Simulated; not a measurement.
# Phonon-limited resistivity of CaSi2 (P-3m1), part 5 of 5

Each step names its level of theory.

So far, coupling constant λ: step 6 (coupling and resistivity: q 2×2×2, k 6×6×4, scattering 8×8×8) 0.227; step 7 (scattering mesh 12×12×8, q mesh 3×3×2) 0.231. Also log mean phonon energy ħω_log (meV): step 6 22.0; step 7 21.4.

## (9) Coupling and resistivity: LDA at its own relaxed cell

Level of this step: DFT LDA, scalar-relativistic, plane waves, PAW.

The functional sets the lattice constant, the bands and the force constants.

The input, input.yaml:

```yaml
crystal:
  lattice:
    - [3.8472500747, 0.0, 0.0]
    - [-1.9236250373, 3.3318162994, 0.0]
    - [0.0, 0.0, 4.7103504163]
  atoms:
    - { symbol: Ca, position: [0.0, 0.0, 0.0] }
    - { symbol: Si, position: [0.3333333333, 0.6666666667, 0.4138907775] }
    - { symbol: Si, position: [0.6666666667, 0.3333333333, 0.5861092225] }
kpoints:
  mp_grid: { grid: [6, 6, 4] }
hamiltonian:
  xc: lda
scf:
  occupations: { method: methfessel_paxton, width: 0.2 }
output:
  eigenvalues: true
phonons:
  method: dfpt
  qmesh: [2, 2, 2]
  temperatures: { t_max: 1000, t_step: 50 }
  qpath:
    path:
      - [[0.0, 0.0, 0.0], [0.5, 0.0, 0.0], [0.33333333, 0.33333333, 0.0], [0.0, 0.0, 0.0], [0.0, 0.0, 0.5], [0.5, 0.0, 0.5], [0.33333333, 0.33333333, 0.5], [0.0, 0.0, 0.5]]
      - [[0.5, 0.0, 0.5], [0.5, 0.0, 0.0]]
      - [[0.33333333, 0.33333333, 0.5], [0.33333333, 0.33333333, 0.0]]
    npoints: 10
  electrical_resistivity:
    mesh: [8, 8, 8]
    temperatures: [20.0, 50.0, 77.0, 100.0, 150.0, 200.0, 300.0, 400.0, 600.0, 800.0]
  superconductivity: { mesh: [8, 8, 8], eliashberg_equations: false }
  electron_occupations: "off"
```

Command:

```
$ dft run input.yaml --threads 4 --pin off --max-ram 10240MiB --backend cpu --events-out ev --progress --plain --runs-dir out
```

Numbers of over 12 decimals in the logs are rounded to 6 here.

Output:

```text
[...]
Crystal: 3 atoms, lattice volume = 60.379 Å³
Basis set: ecut = 420 eV, 1143 PW (Γ), exchange–correlation on 54×54×64 points (8 copies of the dense FFT grid, shifted against one another)
Bands: 13, of which v1, the nominal top of the filled ones, is band 9 counted from 1 (8 counted from 0)
Symmetry: 12 space group operations
k-points: 24 of 144
[...]
SCF iter   1: F=—  HF=-2991.225631 eV  |F-HF|=—  |Δ(HF+E_count)|=         —  Δρ=5.56e-3  dr2=1.21e-2  ethr=1.77e-3  ⟨swp⟩=6.3  Hψ=2041  notcnv=0
[...]
SCF iter   8: F=-2991.223345 eV  HF=-2991.223345 eV  |F-HF|=1.82e-12  |Δ(HF+E_count)|=  8.70e-10  S|Δr|=    0.00e0  Δρ=7.79e-8  dr2=5.00e-12  ethr=1.00e-12  ⟨swp⟩=4.9  Hψ=1648  notcnv=0
SCF 1 converged in 8 iterations: F = -2991.223345 eV  dr2 = 5.00e-12
[...]
SCF iter   3: F=-2991.223345 eV  HF=-2991.223345 eV  |F-HF|=6.37e-12  |Δ(HF+E_count)|=  6.37e-12  S|Δr|=    0.00e0  Δρ=1.48e-7  dr2=7.86e-12  ethr=1.00e-12  ⟨swp⟩=1.4  Hψ=862  notcnv=0
SCF 2 converged in 3 iterations: F = -2991.223345 eV  dr2 = 7.86e-12
[...]
SCF iter   1: F=—  HF=-2991.225631 eV  |F-HF|=—  |Δ(HF+E_count)|=         —  Δρ=5.56e-3  dr2=1.21e-2  ethr=1.77e-3  ⟨swp⟩=6.3  Hψ=2041  notcnv=0
[...]
SCF iter   8: F=-2991.223345 eV  HF=-2991.223345 eV  |F-HF|=2.27e-12  |Δ(HF+E_count)|=  8.70e-10  S|Δr|=    0.00e0  Δρ=7.80e-8  dr2=5.05e-12  ethr=1.00e-12  ⟨swp⟩=2.0  Hψ=1083  notcnv=0
SCF 3 converged in 8 iterations: F = -2991.223345 eV  dr2 = 5.05e-12
[...]
SCF converged after 8 iterations
[...]
Free energy (F): -2991.223345 eV
[...]
Internal energy: -2991.217280 eV  (E = F + TS)
E sigma→0 (E₀):  -2991.221829 eV
Entropy (-TS):   -0.006065 eV (-2.022 meV/atom)
Fermi energy:    8.351265 eV
[...]
--- Band table (eV; the first three rows and the last of 24) ---
  k-point 0: bands = [... 5 lower, 4.5312, 6.4753, 6.7169, 6.7169, 9.6500, 10.4898, 10.4898, 11.7032]
  k-point 1: bands = [... 5 lower, 3.1597, 6.8888, 6.8888, 8.3018, 9.6214, 9.6214, 9.8023, 11.2938]
  k-point 2: bands = [... 5 lower, 2.3136, 7.1055, 7.1055, 9.1209, 9.1209, 9.9536, 10.5468, 10.7115]
  k-point 23: bands = [... 5 lower, 0.0663, 3.5042, 5.8090, 5.8090, 9.2424, 11.6748, 11.6748, 12.6982]
[...]
ASR residual: 3.492e-5 → 0.000e0 eV/Å²; symmetrization residual: 3.047e-7 eV/Å²
  ASR residual per site (eV/Å²): 3.49e-5 3.02e-5 3.02e-5
  Γ frequencies (cm⁻¹): 0.00 0.00 0.00 196.24 196.24 227.05 263.70 437.51 437.51
--- Phonons (arbitrary-q DFPT): 4 irreducible q on the 2×2×2 mesh ---
[...]
interpolated dispersion: 93 rows × 9 modes
[...]
--- Electrical resistivity: potentials and phonons of a 2×2×2 supercell ---
[...]
at the Fermi level of each mesh (of a tensor a third of its trace):
[...]
8×8×8                     0.3076              3.3218    0.2272    0.2412          22.632
          4×4×4                     0.3764              2.5644    0.2574    0.2607          25.291
  resistivity on the deck's mesh, µΩ·cm:
[...]
20.00     2.2150e-2              no     1.8433e-2     1.8433e-2     2.9584e-2       5.7209e-2         2.7143e-2
     50.00     7.4865e-1              no     6.1269e-1     6.1269e-1      1.0206e0        1.1107e0         7.8213e-1
     77.00      2.3887e0              no      1.9696e0      1.9696e0      3.2269e0        3.0108e0          2.4127e0
    100.00      4.2924e0              no      3.5363e0      3.5363e0      5.8046e0        5.0328e0          4.2862e0
    150.00      9.1570e0              no      7.5106e0      7.5106e0      1.2450e1        9.9588e0          9.0646e0
    200.00      1.4275e1              no      1.1697e1      1.1697e1      1.9430e1        1.5056e1          1.4094e1
    300.00      2.4254e1              no      1.9904e1      1.9904e1      3.2954e1        2.5057e1          2.3912e1
    400.00      3.3807e1              no      2.7793e1      2.7793e1      4.5836e1        3.4737e1          3.3318e1
    600.00      5.2210e1              no      4.3037e1      4.3037e1      7.0558e1        5.3570e1          5.1446e1
    800.00      7.0228e1              no      5.7988e1      5.7988e1      9.4708e1        7.2235e1          6.9198e1
[...]
vibrations of 8 cells: unjudged by the run; compare a larger repeat
[...]
--- Superconductivity: potentials and phonons of a 2×2×2 supercell ---
[...]
mesh         λ    ħω_log (meV)  μ* declared at (meV)
          8×8×8    0.2272          22.632               29.661
          4×4×4    0.2574          25.291               31.727
  λ by the species' shares of the modes' patterns: Ca 0.0798, Si 0.1474
[...]
0.08      0.018         0.018             -             -             -             -              -
      0.10      0.003         0.003             -             -             -             -              -
      0.12      0.000         0.000             -             -             -             -              -
      0.13      0.000         0.000             -             -             -             -              -
      0.14      0.000         0.000             -             -             -             -              -
      0.16      0.000         0.000             -             -             -             -              -
      0.20          -             -             -             -             -             -              -
[...]
vibrations of 8 cells: unjudged by the run; compare a larger repeat
[...]
```

Elapsed: 36 s, on 4 threads of Arm Neoverse V1, shared host; peak memory 0.77 GiB; 2.2 min of CPU time.

This step gave:

| Quantity | Value |
| --- | --- |
| zero point energy | 0.1324 eV/cell |
| highest frequency, solved or plainly interpolated | 444.8 cm⁻¹ |
| Debye temperature (second moment) | 493 K |
| resistivity at 300 K | 24.25 μΩ cm, mean of the axes |
| coupling constant λ | 0.2272 |
| density of states at the Fermi level | 0.3076 states/eV a spin and cell |
| log mean phonon energy ħω_log | 22.63 meV |
| transport coupling constant λ_tr | 0.2353, 0.2353, 0.2529 (xx, yy, zz) |
| Drude plasma energy | 3.535, 3.535, 2.849 eV (xx, yy, zz) |
| resistivity times mean free path | 29.16, 29.16, 38.68 × 10⁻¹⁶ Ω m² (xx, yy, zz) |
| second-moment phonon energy ħω₂ | 29.66 meV |

Some points of the scattering mesh along the symmetry lines, up to three branches each (those of largest λ), at most 39 rows; the frequencies are those of the scattering step, which can differ from the solved and plainly interpolated ones; single rows converge slowly. Mode couplings:

```
   q1    q2    q3  branch  ħω (meV)     λ_q  half width (meV)
0.375  0.25     0       1      13.3  0.0184           0.00314
0.375  0.25     0       3     15.18  0.0321           0.00714
0.375  0.25     0       9     52.89  0.0396             0.107
    0     0  0.25       3     10.55   0.169            0.0182
    0     0  0.25       6     25.49   0.107            0.0669
    0     0  0.25       7     34.08   0.109             0.123
0.375     0   0.5       1     11.72  0.0538           0.00714
0.375     0   0.5       5     26.04  0.0605            0.0397
0.375     0   0.5       6     27.21  0.0542            0.0388
    0     0   0.5       3     17.44   0.266            0.0782
    0     0   0.5       7     35.07  0.0987             0.117
    0     0   0.5       8     55.15  0.0163             0.048
  0.5     0     0       5     22.39  0.0823            0.0399
  0.5     0     0       7     47.06  0.0189            0.0404
  0.5     0     0       8     47.29  0.0287             0.062
```

Some states were left unconverged by the eigensolver. By its own test the run is not converged in the mesh. λ = 0.227 and 24.2 μΩ cm at 300 K, against 0.227 and 25.6 in the run with q 2×2×2, k 6×6×4, scattering 8×8×8 (+0.0 % and -5.3 %). The run's own test puts 139 % between its two finest meshes on the component of the resistivity at 300 K that moves most, more than that change; on the next coarser mesh the mean ρ changes by -4.2 % between the two runs, against -5.3 % on the finest. By the run's own test λ moves by 13 % between its two finest scattering meshes.

## (10) Coupling and resistivity: q 3×3×2, k 9×9×6, scattering 12×12×8

The next rung changes the k mesh of the density and its response.

The mesh is denser.

This step: DFT PBEsol, scalar-relativistic, plane waves, PAW.

The input, input.yaml:

```yaml
crystal:
  lattice:
    - [3.8759938627, 0.0, 0.0]
    - [-1.9379969313, 3.35670915, 0.0]
    - [0.0, 0.0, 4.7926089895]
  atoms:
    - { symbol: Ca, position: [0.0, 0.0, 0.0] }
    - { symbol: Si, position: [0.3333333333, 0.6666666667, 0.4149587504] }
    - { symbol: Si, position: [0.6666666667, 0.3333333333, 0.5850412496] }
kpoints:
  mp_grid: { grid: [9, 9, 6] }
hamiltonian:
  xc: pbesol
scf:
  occupations: { method: methfessel_paxton, width: 0.2 }
output:
  eigenvalues: true
phonons:
  method: dfpt
  qmesh: [3, 3, 2]
  temperatures: { t_max: 1000, t_step: 50 }
  qpath:
    path:
      - [[0.0, 0.0, 0.0], [0.5, 0.0, 0.0], [0.33333333, 0.33333333, 0.0], [0.0, 0.0, 0.0], [0.0, 0.0, 0.5], [0.5, 0.0, 0.5], [0.33333333, 0.33333333, 0.5], [0.0, 0.0, 0.5]]
      - [[0.5, 0.0, 0.5], [0.5, 0.0, 0.0]]
      - [[0.33333333, 0.33333333, 0.5], [0.33333333, 0.33333333, 0.0]]
    npoints: 10
  electrical_resistivity:
    mesh: [12, 12, 8]
    temperatures: [20.0, 50.0, 77.0, 100.0, 150.0, 200.0, 300.0, 400.0, 600.0, 800.0]
  superconductivity: { mesh: [12, 12, 8] }
```

Output:

```text
[...]
Crystal: 3 atoms, lattice volume = 62.355 Å³
Basis set: ecut = 420 eV, 1241 PW (Γ), exchange–correlation on 54×54×72 points (8 copies of the dense FFT grid, shifted against one another)
Bands: 13, of which v1, the nominal top of the filled ones, is band 9 counted from 1 (8 counted from 0)
Symmetry: 12 space group operations
k-points: 62 of 486
[...]
0.14      0.000         0.000    none_found    none_found    none_found    none_found     none_found
      0.16      0.000         0.000    none_found    none_found    none_found    none_found     none_found
      0.20      0.000         0.000    none_found    none_found    none_found    none_found     none_found
  none_found: no transition down to 0.1 K
[...]
vibrations of 18 cells: unjudged by the run; compare a larger repeat
[...]
[key lines of the parts left out:]
SCF converged after 9 iterations
Free energy (F): -3037.951380 eV
Fermi energy:    8.256275 eV
```

Run time: 8.1 min. Hardware: 4 threads; peak memory 3.5 GiB.

Numbers from this step:

- volume per atom: 20.78 Å³
- zero point energy: 0.1304 eV/cell
- highest frequency, solved or plainly interpolated: 440.6 cm⁻¹
- Debye temperature (second moment): 485 K
- resistivity at 300 K: 21.42 μΩ cm, mean of the axes
- coupling constant λ: 0.2455
- density of states at the Fermi level: 0.3204 states/eV a spin and cell
- log mean phonon energy ħω_log: 21.24 meV
- transport coupling constant λ_tr: 0.257, 0.257, 0.2449 (xx, yy, zz)
- Drude plasma energy: 4.007, 4.007, 2.905 eV (xx, yy, zz)
- resistivity times mean free path: 24.92, 24.92, 38.66 × 10⁻¹⁶ Ω m² (xx, yy, zz)
- second-moment phonon energy ħω₂: 29.04 meV

By its own test the run is not converged in the mesh. λ = 0.245 and 21.4 μΩ cm at 300 K, against 0.231 and 20.7 in the run with q 3×3×2, k 6×6×4, scattering 12×12×8 (+6.4 % and +3.6 %). N(E_F) moves by +2.3 % and the coupling-weighted phonon energy by -0.3 %; λ goes as N/ω², which would give +3.0 % if the matrix elements stayed. The run's own test puts 102 % between its two finest meshes on the component of the resistivity at 300 K that moves most, more than that change; on the next coarser mesh the mean ρ changes by +2.7 % between the two runs, against +3.6 % on the finest.

## (11) The ladder

Times are for 4 threads of Arm Neoverse V1, shared host. The runs compared:

```csv
no.,run,"resistivity at 300 K (μΩ cm, mean of the axes)",coupling constant λ,log mean phonon energy ħω_log (meV),time,memory (GiB)
1,"q 2×2×2, k 6×6×4, scattering 8×8×8",25.61,0.2272,21.96,38 s,0.80
2,"q 3×3×2, k 6×6×4, scattering 12×12×8",20.67,0.2307,21.36,6.7 min,3.4
3,"q 3×3×2, k 9×9×6, scattering 12×12×8",21.42,0.2455,21.24,8.1 min,3.5
```

The runs together, line α²F. Table of Eliashberg function α²F, α²F by phonon energy; read off at these points:

| phonon energy (meV) | q 2×2×2, k 6×6×4, scattering 8×8×8 | q 3×3×2, k 6×6×4, scattering 12×12×8 | q 3×3×2, k 9×9×6, scattering 12×12×8 |
| --- | --- | --- | --- |
| 2.0 | 0 | 9.9e-5 | 1.2e-4 |
| 4.0 | 3.9e-4 | 0.00265 | 0.00331 |
| 6.0 | 0.00501 | 0.00951 | 0.0105 |
| 8.0 | 0.0127 | 0.0160 | 0.0174 |
| 10.0 | 0.0479 | 0.0380 | 0.0408 |
| 12.0 | 0.0598 | 0.0697 | 0.0720 |
| 14.0 | 0.0385 | 0.0406 | 0.0421 |
| 16.0 | 0.0584 | 0.0550 | 0.0603 |
| 18.0 | 0.0474 | 0.0414 | 0.0426 |
| 20.0 | 0.0426 | 0.0266 | 0.0266 |
| 22.0 | 0.0735 | 0.0803 | 0.0829 |
| 24.0 | 0.0813 | 0.0809 | 0.0844 |
| 26.0 | 0.192 | 0.161 | 0.174 |
| 28.0 | 0.0694 | 0.127 | 0.137 |
| 30.0 | 7.1e-4 | 0.00537 | 0.00626 |
| 32.0 | 0 | 0 | 0 |
| 34.0 | 0.0281 | 0 | 0 |
| 35.5 | 0.120 | 2.1e-4 | 4.5e-6 |
| 36.0 | 0.0926 | 0.0199 | 0.0218 |
| 36.8 | 0.0843 | 0.205 | 0.316 |
| 37.2 | 0.0749 | 0.288 | 0.271 |
| 38.0 | 0.0640 | 0.0852 | 0.0830 |
| 40.0 | 0.0485 | 0.0422 | 0.0439 |
| 42.0 | 0.0433 | 0.0363 | 0.0382 |
| 44.0 | 0.0692 | 0.0397 | 0.0405 |
| 46.0 | 0.0206 | 0.0314 | 0.0321 |
| 47.4 | 0.0769 | 0.0630 | 0.0671 |
| 48.0 | 0.0548 | 0.0464 | 0.0480 |
| 50.0 | 0.0336 | 0.0333 | 0.0347 |
| 51.6 | 0.0764 | 0.416 | 0.477 |
| 52.0 | 0.483 | 0.376 | 0.360 |
| 54.0 | 0.0492 | 0.0876 | 0.0932 |

## (12) The variants together

Series, by row:

```csv
run,change,level of theory,method,q mesh or supercell,k mesh,scattering mesh,smearing,volume (Å³/atom),N(E_F) (states/eV/spin),lambda,omega_log (meV),rho 300 K (μΩ cm),core-minutes,wall (s)
a,-,"PBEsol, scalar-relativistic, PAW",dfpt,2x2x2,6x6x4,8x8x8,methfessel_paxton 0.2,20.79,0.3072,0.2272,21.96,25.61,2.4,38
b,-,"PBEsol, scalar-relativistic, PAW",dfpt,3x3x2,6x6x4,12x12x8,methfessel_paxton 0.2,20.79,0.3132,0.2307,21.36,20.67,26,400
w0,LDA at its own relaxed cell,"LDA, scalar-relativistic, PAW",dfpt,2x2x2,6x6x4,8x8x8,methfessel_paxton 0.2,20.13,0.3076,0.2272,22.63,24.25,2.2,36
c,-,"PBEsol, scalar-relativistic, PAW",dfpt,3x3x2,9x9x6,12x12x8,methfessel_paxton 0.2,20.79,0.3204,0.2455,21.24,21.42,32,480
```

## (13) Summary of results

```yaml
run: PBEsol, q 3×3×2, k 9×9×6, scattering 12×12×8
coupling_constant_lambda: 0.245
log_mean_phonon_energy_omega_log: 21.2 meV
states_at_the_fermi_level: 0.320 states/eV/spin/cell
resistivity_at_300_k: 16.9, 16.9, 30.6 μΩ cm (xx, yy, zz)
drude_plasma_energy: 4.01, 4.01, 2.90 eV (xx, yy, zz)
resistivity_times_mean_free_path: 24.9, 24.9, 38.7 × 10⁻¹⁶ Ω m² (xx, yy, zz)
change_between_its_two_finest_scattering_meshes: λ 5 %, resistivity at 300 K 102 %
time_of_that_run: 8.1 min
```

What this shows: On the last rung that gave a resistivity at the base settings (q 3×3×2, k 9×9×6, scattering 12×12×8), CaSi2 (P-3m1) has λ = 0.25 and a phonon-limited resistivity of 21.4 μΩ cm at 300 K. Across the runs of step 11 the resistivity at 300 K runs from 20.7 μΩ cm, mean of the axes (q 3×3×2, k 6×6×4, scattering 12×12×8) to 25.6 μΩ cm, mean of the axes (q 2×2×2, k 6×6×4, scattering 8×8×8), while the wall time spans a factor of 13. The coupling is weak (λ = 0.25), so phonons raise the electrons' mass at the Fermi surface by about 25 %. Values of ρ(T) under 50 K rest on the softest modes, mostly interpolated ones, and are the least sure of the table. The high-temperature form ρ = 2π k_B T λ_tr/(ħ ε₀ ω_p²) gives 19.3 μΩ cm along x at 300 K, against 16.9 from the Boltzmann equation. Conduction is anisotropic: the resistivity differs by a factor of 1.8 between the axes. By their share in the modes' patterns, Si atoms take 65 % of λ. The three lowest branches give 40 % of λ. By the run's own test, which takes the component that moves most, the resistivity at 300 K moves by 102 % between its two finest scattering meshes, so it is not converged. In the run quoted no mode is imaginary at the wavevectors of the 3×3×2 mesh; wavevectors off that mesh are interpolated. On the same meshes, LDA at its own relaxed cell moves λ from 0.227 to 0.227 and the resistivity at 300 K from 25.6 to 24.2 μΩ cm. Only scattering by harmonic phonons counts; impurities, grain boundaries and thermal expansion are left out.

[Logs are printed without paths, hosts, clocks, repeated set-up lines and the standing remarks that a program may print on its own settings, such as how far it seeks lower states.]

[Hosts, paths, dates, database ids (printed as entryN), source tags and the programs' standing remarks are cut or masked in the printed files.]
